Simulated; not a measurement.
## Re (Fm-3m, 1 atom in the cell): heat capacity C_V against temperature, fitted and tested on a withheld row

This is not the structure that Re takes at ambient pressure and room temperature (hexagonal, No. 194); it is a model or a phase of other conditions.

System: Re (Fm-3m, 1 atom in the cell), 1 Re in the cell. Cell as run: a = 2.744, b = 2.744, c = 2.744 Å, angles 60.0, 60.0, 60.0°, 1 atoms. From the study “Re (Fm-3m, 1 atom in the cell): from the cell to its phonons”.

Method: DFT PBEsol, scalar-relativistic, plane waves, PAW; PAW set soft_1. Settings shared by all rows: cutoff 420 eV, 20×20×20 k-mesh, 4×4×4 q-mesh, Methfessel-Paxton occupations, smearing width 0.2 eV, PAW set soft 1. Spin-orbit coupling is left out, which can matter for the heavy elements here. These are harmonic frequencies at zero temperature: anharmonic shifts, linewidths and thermal expansion are left out.

Harmonic thermodynamic functions per atom, from the density of states. Interpolated from a 4×4×4 q mesh.

Results; the value marked ? is withheld:

```tsv
temperature (K)	heat capacity C_V (J/mol-atom/K)
0	0.00
50	9.36
100	18.86
200	23.19
300	24.14
400	?
500	24.65
600	24.74
700	24.79
800	24.83
900	24.85
1000	24.87
```

**Question.** What heat capacity C_V should the row at temperature = 400 K hold? Fit a suitable law to the other rows.

**Law.** At high temperature the harmonic heat capacity approaches 3R as C_V = 3R (1 − Θ²/20T² + b/T⁴), a parabola in 1/T², with Θ the second-moment Debye temperature. Only rows above 0.85 × 3R are used. In symbols, C_V = c0 + c1 w + c2 w², w = 10⁴/T², with heat capacity C_V in J/mol-atom/K.

**Fit.** Least squares on 8 rows gives c0 = 24.9429, c1 = -7.3947 and c2 = 1.5312.

```tsv
temperature (K)	w	computed	fit	computed − fit
200	0.25	23.19	23.190	0.000
300	0.11111	24.14	24.140	0.000
500	0.04	24.65	24.650	0.000
600	0.027778	24.74	24.739	0.001
700	0.020408	24.79	24.793	-0.003
800	0.015625	24.83	24.828	0.002
900	0.012346	24.85	24.852	-0.002
1000	0.01	24.87	24.869	0.001
```

The intercept, 24.94, stands against 3R = 24.94 J/(mol K). From the linear term, Θ = √(−20 × 10⁴ c1 / c0) = 244 K.

**Prediction.** At temperature = 400 K, w = 0.0625, so the law predicts 24.487 J/mol-atom/K. The computed value is 24.49 J/mol-atom/K, within one unit of its last digit of the prediction. The row lies between fitted rows, so this is an interpolation. The miss is of the size of the rounding of the printed values.

Cost of the run (DFPT phonons, PBEsol, Re, 1 atom, k-mesh 20×20×20, cutoff 420 eV, q-mesh 4×4×4): 2.2 min of wall time on 4 threads of Arm Neoverse V1, shared host.

[Logs are printed without paths, hosts, clocks, repeated set-up lines and the standing remarks that a program may print on its own settings, such as how far it seeks lower states.]

[Hosts, paths, dates, database ids (printed as entryN), source tags and the programs' standing remarks are cut or masked in the printed files.]
